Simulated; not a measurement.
# TiO2 (Pbcn): Sb_O, q = −1, part 2 of 2

Aim: the structure, spin and electronic states of Sb_O in TiO2 (Pbcn) with charge −1. The model is a cell of 96 host atoms with 1 O taken out and 1 Sb put in.

Plane-wave PAW DFT, r2SCAN; relaxation and single points of a defect supercell at fixed charge in a uniform background.

So far: Set-up; Relaxing the atoms, r2SCAN.

**2. Relaxing the atoms, r2SCAN (continued)**

Level of this step: plane-wave PAW DFT, r2SCAN; relaxation of all atoms of a defect supercell at fixed charge in a uniform background; PAW set soft_1.

The steps of the relaxation:

```csv
step,energy less that of the first step (eV),largest force component (eV/Å)
1,0.0000,16.9990
2,-7.4976,6.2601
3,-12.0881,2.4375
4,-13.8023,0.6148
5,-14.0692,0.5345
6,-14.1529,0.2300
7,-14.1139,0.3286
8,-14.2102,0.0923
9,-14.2071,0.3143
10,-14.2223,0.0590
11,-14.2238,0.1129
12,-14.2185,0.3348
13,-14.2333,0.0621
14,-14.2377,0.0523
15,-14.2410,0.0548
16,-14.2077,0.3493
17,-14.2434,0.0357
18,-14.2439,0.0347
19,-14.2443,0.0131
20,-14.2443,0.0131
```

Relaxation steps 7, 9, 12, 16 were tried and not accepted.

The atoms that moved most (Å, from the sites as typed, ahead of the random displacement):

```csv
atom,dx,dy,dz,length
Ti76,0.263,0.499,-0.583,0.811
Ti39,-0.351,0.295,0.208,0.503
Ti62,0.101,-0.329,0.004,0.344
Sb47,-0.120,-0.084,-0.303,0.336
O82,0.204,-0.111,-0.217,0.318
O44,-0.077,0.226,0.099,0.258
O80,-0.149,-0.171,0.099,0.247
O17,0.062,-0.234,-0.011,0.243
```

The largest force component ends at 0.0131 eV/Å, within the tolerance of 0.02 eV/Å. The energy fell by 14.24 eV, counted from the randomly displaced start.

Neighbours of Sb47 at the end:

```csv
atom,distance (Å)
Ti39,2.496
Ti62,2.522
Ti76,2.539
O7,2.637
O54,2.734
O6,2.762
Ti1,2.769
O33,2.824
O36,2.836
```

**3. Single point on the relaxed structure**

The relaxed structure is kept and the sampling changed to a 2×2×2 shifted mesh. This run also reports how far each state near the gap is spread.

The sampling is now a 2×2×2 shifted mesh.

Input file qm1.point/input.yaml:

```yaml
crystal:
  checkpoint: "../qm1.relax.run"
  host: checkpoint
total_charge: -1
basis:
  ecutwfc: 500
  xc_grid: 2
hamiltonian:
  xc: r2scan
  pseudopotentials: { kind: paw, paw: { folder: soft_1 } }
kpoints:
  mp_grid: { grid: [2, 2, 2], shift: [0.5, 0.5, 0.5] }
scf:
  occupations: { method: fermi_dirac, width: 0.01 }
  max_iter: 60
output:
  forces: true
  eigenvalues: true
  charged_corrections:
    epsilon: [8.12, 6.56, 7.66]
    static_epsilon: [96.87, 32.6, 88.33]
    defect_position: [0.385565, 0.559081, 0.540417]
  eigenstates: { localisation: true }
  populations: true
  band_densities: [{ bands: [v1, v1] }, { bands: [c1, c1] }]
  write_density: true
  write_potential: true
  volumetric_format: npy
  elf: true
checkpoint:
  read: "../qm1.relax.run"
  write: "../qm1.point.run"
  compress: false
  write_wavefunctions: false
  write_every: 100000
```

Started as:

```sh
> dft run input.yaml --threads 8 --pin off --max-ram 15073MiB --backend cpu --events-out ev --progress --plain --runs-dir out
```

Numbers of over 12 decimals in the logs are rounded to 6 here.

The program printed:

```text
[...]
crystal.checkpoint: the structure is that of <dir>, a `relax` run, at its step 20: its result, under r2scan at a charge of -1 e; 96 atoms read, 0 with a starting moment; crystal.structure_sha256 for this input is
[...]
Crystal: 96 atoms, lattice volume = 981.528 Å³
Basis set: ecut = 500 eV, 24899 PW (Γ), exchange–correlation on 144×162×144 points (8 copies of the dense FFT grid, shifted against one another)
Bands: 485, of which v1, the nominal top of the filled ones, is band 389 counted from 1 (388 counted from 0)
Symmetry: 1 space group operations
[...]
k-points: 4 of 8 (time reversal used)
[...]
SCF iter   8: F=-122592.684029 eV  HF=-122592.684029 eV  |F-HF|=6.32e-9  |Δ(HF+E_count)|=   5.47e-9  Δρ=1.62e-6  dr2=2.76e-8  dr2_τ=1.96e-9  ethr=1.29e-11  ⟨swp⟩=8.5  Hψ=10423  notcnv=0
SCF 1 converged in 8 iterations: F = -122592.684029 eV  dr2 = 2.76e-8
[...]
SCF converged after 8 iterations
Free energy (F): -122592.684029 eV
[...]
Internal energy: -122592.684029 eV  (E = F + TS)
E sigma→0 (E₀):  -122592.684029 eV
Entropy (-TS):   -0.000000 eV (-0.000 meV/atom)
Fermi energy:    11.872752 eV
[...]
--- Forces (eV/Å), atoms counted from 1 ---
  atom   1  Ti    -0.00810837    -0.00304149    -0.02653755
  atom   2  Ti     0.01351383     0.02357226    -0.03091935
  [... 16 atoms left out ...]
  atom  19  O      0.01923763     0.00928882    -0.01844992
  [... 19 atoms left out ...]
  atom  39  Ti     0.01261107    -0.00338244     0.03918227
  [... 1 atom left out ...]
  atom  41  O      0.00259189     0.00112932     0.00752112
  [... 3 atoms left out ...]
  atom  45  O      0.01163625    -0.01509596    -0.01879055
  [... 1 atom left out ...]
  atom  47  Sb    -0.01853176     0.01841173    -0.00136149
  [... 6 atoms left out ...]
  atom  54  O      0.00659530     0.01837562     0.02098463
  [... 7 atoms left out ...]
  atom  62  Ti     0.00521215    -0.04396628     0.01561882
  [... 13 atoms left out ...]
  atom  76  Ti    -0.00421490    -0.01001070     0.00337028
  [... 7 atoms left out ...]
  atom  84  O      0.01848984    -0.00522511     0.00612643
  [... 9 atoms left out ...]
  atom  94  O     -0.02804769    -0.02509272    -0.02106805
  [... 2 atoms left out ...]
  max |Σ_I F_I| component: 3.11e-3 eV/Å
[...]
F Makov-Payne    = n/a  (the rows are of the electrons' constant alone; dft place-levels tells what screens the charge)
[...]
--- Band table (eV) ---
[...]
[... further k-points left out ...]
--- Löwdin populations: 96 sites ---
  site symbol       q [e]
     0     Ti     10.6695
     1     Ti     10.5305
  [... 16 atoms left out ...]
    18      O      6.7142
  [... 19 atoms left out ...]
    38     Ti     10.7569
  [... 1 atom left out ...]
    40      O      6.7180
  [... 3 atoms left out ...]
    44      O      6.7283
  [... 1 atom left out ...]
    46     Sb     14.7306
  [... 6 atoms left out ...]
    53      O      6.6560
  [... 7 atoms left out ...]
    61     Ti     10.7148
  [... 13 atoms left out ...]
    75     Ti     10.7512
  [... 7 atoms left out ...]
    83      O      6.7068
  [... 9 atoms left out ...]
    93      O      6.7016
  [... 2 atoms left out ...]
  spilling = 0.003274 (of n_electrons = 778.000000)
--- Band densities, each state counted as filled ---
  window                                       electrons  max residual (eV)  cut levels
  bands: [v1, v1]                               2.000000            8.3e-10           0
  bands: [c1, c1]                               2.000000             9.1e-5           0
```

Wall time 2.6 min (8 threads of Arm Neoverse V2, shared host); peak memory 10 GiB; 20 min of CPU time.

Under r2SCAN at a 2×2×2 shifted mesh the largest force component on this structure is 0.06 eV/Å.

From eigenstates.tsv, first k-point; energies on the run's zero. The participation number counts the atoms that a state is spread over, of 96; bands count from 0.

```csv
spin,band,energy (eV),occupation,participation,largest share on,share
both,383,8.689,2.00,38.4,O54,0.07
both,384,8.727,2.00,44.3,O56,0.05
both,385,8.777,2.00,29.2,O66,0.10
both,386,10.885,2.00,7.1,Sb47,0.29
both,387,10.965,2.00,8.2,Sb47,0.27
both,388,11.701,2.00,11.5,Sb47,0.22
both,389,12.063,0.00,17.5,Ti37,0.15
both,390,12.099,0.00,20.2,Ti74,0.13
both,391,12.119,0.00,24.4,Ti74,0.11
both,392,12.140,0.00,25.9,Ti51,0.08
both,393,12.161,0.00,29.3,Ti3,0.08
```

Under r2SCAN at the first k-point of a 2×2×2 shifted mesh, the highest filled state is spread over 12 of 96 atoms, and the lowest empty one, 0.36 eV above it, is spread over 17 of 96 atoms.

Valence electrons by atom (Löwdin), nearest atoms first, with the excess over far atoms of the same element, which can also hold differences between inequivalent host sites (the log counts sites from 0):

```csv
atom,distance from the centre (Å),electrons,excess
Sb47,0.34,14.731,-
Ti39,2.37,10.757,0.228
Ti62,2.41,10.715,0.186
O94,2.62,6.702,-0.014
Ti76,2.69,10.751,0.222
O54,2.74,6.656,-0.059
O19,2.78,6.714,-0.001
O41,2.81,6.718,0.003
```

Smooth density of the highest filled band in the ac plane at fractional y = 0.559, through the centre, with atoms of Ti and O and Sb within 0.45 Å of it.

Values in units of 1e-2 Å⁻³, 13 rows by 16 columns, each cell a mean:
```
0.1 0.0 0.0 0.0 0.0 0.0 0.0 0.2 1.0 0.2 0.0 0.0 0.0 0.0 0.0 0.2
0.6 0.2 0.0 0.0 0.0 0.0 0.1 0.8 1.5 0.4 0.1 0.1 0.0 0.0 0.0 0.4
0.1 0.1 0.0 0.0 0.0 0.0 0.1 0.5 0.4 0.3 0.5 0.3 0.1 0.0 0.0 0.0
0.0 0.1 0.1 0.0 0.1 0.2 0.3 0.2 0.5 3.5 2.1 0.8 0.3 0.0 0.0 0.0
0.0 0.0 0.1 0.2 0.1 0.9 3.4 3.7 1.0 1.9 0.6 0.1 0.1 0.0 0.0 0.0
0.1 0.0 0.2 1.6 2.3 0.8 5.1 8.2 4.2 0.5 0.1 0.1 0.0 0.0 0.0 0.0
0.3 0.4 0.2 2.7 7.4 6.1 4.1 3.3 3.2 0.6 0.0 0.0 0.0 0.0 0.0 0.0
2.1 1.1 0.1 1.5 6.0 6.0 1.3 0.4 0.9 0.3 0.0 0.0 0.0 0.0 0.1 0.9
1.7 0.1 0.0 0.3 0.9 0.9 0.3 0.0 0.2 0.1 0.0 0.0 0.0 0.1 0.6 1.8
0.0 0.0 0.0 0.0 0.0 0.0 0.1 0.1 0.0 0.0 0.1 0.0 0.0 0.0 0.1 0.1
0.0 0.0 0.0 0.0 0.0 0.0 0.0 0.0 0.0 0.2 0.3 0.2 0.0 0.0 0.0 0.0
0.0 0.0 0.0 0.1 0.0 0.0 0.1 0.0 0.0 0.1 0.0 0.0 0.0 0.0 0.0 0.0
0.0 0.0 0.0 0.0 0.0 0.1 0.2 0.1 0.0 0.0 0.0 0.0 0.0 0.0 0.1 0.0
```
Columns run along a (9.1 Å), rows up along c (9.8 Å). Atoms in or near the plane, at fractional coordinates: Ti at (0.99, 0.38), O at (0.11, 0.21), O at (0.39, 0.04), Ti at (0.00, 0.87), O at (0.11, 0.71), Sb at (0.37, 0.51), O at (0.64, 0.19), O at (0.89, 0.04), Ti at (0.50, 0.87), O at (0.61, 0.71), O at (0.88, 0.54).

Smooth density of the lowest empty band in the ac plane at fractional y = 0.559, through the centre, with atoms of Ti and O and Sb within 0.45 Å of it.

Values in units of 1e-2 Å⁻³, 13 rows by 16 columns, each cell a mean:
```
0.3 0.0 0.0 0.0 0.0 0.0 0.0 0.2 1.0 0.4 0.0 0.0 0.0 0.0 0.0 0.2
1.0 0.2 0.0 0.0 0.0 0.0 0.1 1.2 2.6 0.5 0.1 0.0 0.0 0.0 0.1 0.7
0.3 0.1 0.0 0.0 0.0 0.0 0.1 0.3 0.6 0.1 0.0 0.0 0.0 0.0 0.0 0.2
0.0 0.1 0.0 0.0 0.1 0.0 0.0 0.0 0.0 0.1 0.0 0.0 0.0 0.0 0.0 0.0
0.0 0.0 0.0 0.0 0.1 0.1 0.0 0.1 0.0 0.1 0.0 0.0 0.0 0.0 0.0 0.0
0.0 0.0 0.0 0.0 0.0 0.0 0.1 0.1 0.1 0.0 0.0 0.0 0.0 0.0 0.1 0.0
0.1 0.0 0.0 0.0 0.1 0.1 0.1 0.1 0.1 0.0 0.0 0.0 0.0 0.0 0.0 0.0
0.7 0.3 0.1 0.1 0.1 0.1 0.0 0.0 0.1 0.1 0.0 0.0 0.0 0.1 0.4 0.8
1.0 0.2 0.1 0.0 0.0 0.0 0.0 0.0 0.1 0.1 0.0 0.0 0.0 0.1 0.3 1.0
0.1 0.0 0.0 0.0 0.0 0.0 0.0 0.0 0.1 0.0 0.0 0.0 0.0 0.0 0.0 0.1
0.0 0.1 0.1 0.0 0.0 0.0 0.0 0.0 0.0 0.0 0.1 0.0 0.0 0.0 0.0 0.0
0.0 0.0 0.0 0.1 0.1 0.0 0.0 0.0 0.0 0.0 0.0 0.0 0.1 0.0 0.0 0.0
0.0 0.0 0.0 0.0 0.0 0.0 0.1 0.0 0.0 0.0 0.0 0.0 0.0 0.0 0.1 0.0
```
Columns run along a (9.1 Å), rows up along c (9.8 Å). Atoms in or near the plane, at fractional coordinates: Ti at (0.99, 0.38), O at (0.11, 0.21), O at (0.39, 0.04), Ti at (0.00, 0.87), O at (0.11, 0.71), Sb at (0.37, 0.51), O at (0.64, 0.19), O at (0.89, 0.04), Ti at (0.50, 0.87), O at (0.61, 0.71), O at (0.88, 0.54).

Electrostatic potential energy in the ac plane at fractional y = 0.559, through the centre, with atoms of Ti and O and Sb within 0.45 Å of it. With pseudopotentials it is smooth inside the atoms' cores, unlike the true potential.

Ten even steps from '_' (-32 eV) to '@' (16 eV), each cell a mean:
```
**##%%@@@@@@@@@@%%**++##**##%%@@@@@@@@@@@@##******
..--**@@@@@@@@@@@@%%**--..::++%%@@@@@@@@@@@@##==..
____++%%@@@@@@@@@@%%==______::##@@@@@@@@@@@@**::__
__..++%%@@@@@@@@@@%%++..____--##@@@@@@@@@@@@##::__
--++##%%@@@@@@@@@@@@##==::--**%%@@@@@@@@@@@@%%**--
##**----##@@@@@@@@@@@@%%####++--++@@@@@@@@@@@@%%%%
%%--____==@@@@@@@@@@@@@@@@##..__..**@@@@@@@@@@@@@@
@@++....++@@@@@@@@@@@@@@@@%%::__::##%%%%%%@@@@@@@@
@@@@####%%@@@@%%%%%%%%@@@@@@%%**##%%####%%%%@@@@@@
@@@@@@@@@@@@%%##==--==**%%@@@@@@@@%%%%%%##==--**@@
@@@@@@@@@@@@##--..__..--##@@@@@@@@@@@@%%++..__::%%
%%@@@@@@@@@@##::______..**@@@@@@@@@@@@@@##::..--%%
++##%%@@@@@@##--..__..--##@@@@@@@@@@@@@@@@##******
..--##@@@@@@%%##==--==**%%%%@@@@@@@@@@@@@@@@##==..
__..++%%@@@@@@@@%%##%%%%######%%@@@@@@@@@@%%**..__
__::**%%@@@@@@@@@@@@%%##++==++##@@@@@@@@@@@@##::__
--++##%%@@@@@@@@@@@@@@##++==++##@@@@@@@@@@@@%%**--
%%**----**@@@@@@@@@@@@%%##********%%@@@@@@@@@@%%%%
@@==____--%%@@@@@@@@@@@@%%%%++....==@@@@@@@@@@@@@@
@@**....==%%%%%%@@@@@@@@@@@@++____::%%@@@@@@@@@@@@
@@@@####%%%%##%%@@@@@@@@@@@@%%==--**%%%%%%@@@@@@@@
@@@@@@@@%%%%##%%##====%%@@@@@@@@@@@@%%%%%%++--++@@
@@@@@@@@@@%%%%%%--____==@@@@@@@@@@@@@@%%**..__..##
%%@@@@@@@@@@@@@@==__..==%%@@@@@@@@@@@@@@##::__..##
```
Columns run along a (9.1 Å; values clipped at the 3rd and 97th percentile), rows up along c (9.8 Å). Atoms in or near the plane, at fractional coordinates: Ti at (0.99, 0.38), O at (0.11, 0.21), O at (0.39, 0.04), Ti at (0.00, 0.87), O at (0.11, 0.71), Sb at (0.37, 0.51), O at (0.64, 0.19), O at (0.89, 0.04), Ti at (0.50, 0.87), O at (0.61, 0.71), O at (0.88, 0.54).

From the caveats of place-levels on the r2SCAN run of this state at a 2×2×2 shifted mesh, each cut to its opening words:

- charge −1: it parts from the run at its places by a charge that spreads by about 1.9 Å along one vector (1.6 Å or more is wide), by the spins about the atoms, where the [...]

**4. What came out**

* charge: −1
* total moment: none, the run has no spin polarisation
* energy over the lowest state of this charge, uncorrected: 0.16 eV
* energy gained in the first finished relaxation of this state as set up: 14.24 eV, from the randomly displaced start
* largest displacement from the ideal sites: 0.81 Å
* neighbours of Sb47: Ti 2.50, Ti 2.52, Ti 2.54, O 2.64, O 2.73, O 2.76, Ti 2.77 Å
* move of Sb47 off its site: 0.34 Å
* highest filled state at the first k-point: spread over 12 of 96 atoms
* lowest empty state at the first k-point: 0.36 eV above it, spread over 17 of 96 atoms

In words: At charge −1 the cell relaxes by 14.24 eV from its start (a figure that depends in part on that start) in its first finished relaxation; after the last one (r2SCAN) atoms stand up to 0.81 Å from the ideal sites; at the first k-point the highest filled state is spread over 12 of 96 atoms and the lowest empty one lies 0.36 eV above it. place-levels (r2SCAN) holds charge −1 at 2 μB (lowest) and 0 μB (0.20 eV over the lowest), and puts (0/−1) at 3.05 eV above the valence top, with a gap of 3.05 eV. Another run of this charge, with another spin or start, lies 0.16 eV lower under r2SCAN at a 2×2×2 shifted mesh, a margin that sampling or further relaxation can turn. The energy fell by 14.244 eV from the randomly displaced start; against the sites as typed, Ti76 ends farthest off, by 0.81 Å. What this leaves open: r2SCAN makes the gap too small and tends to spread out bound carriers; spin–orbit coupling, which can matter with heavy atoms, is left out.

[Logs are printed without paths, hosts, clocks, repeated set-up lines and the standing remarks that a program may print on its own settings, such as how far it seeks lower states.]

[Hosts, paths, dates, database ids (printed as entryN), source tags and the programs' standing remarks are cut or masked in the printed files.]

[A defect's name tells the site on which it was built; relaxed atoms can leave that site.]

[For some hosts the program warned that the k-mesh of the response run may be too coarse for force constants and the static dielectric constant; such warnings are not shown here.]
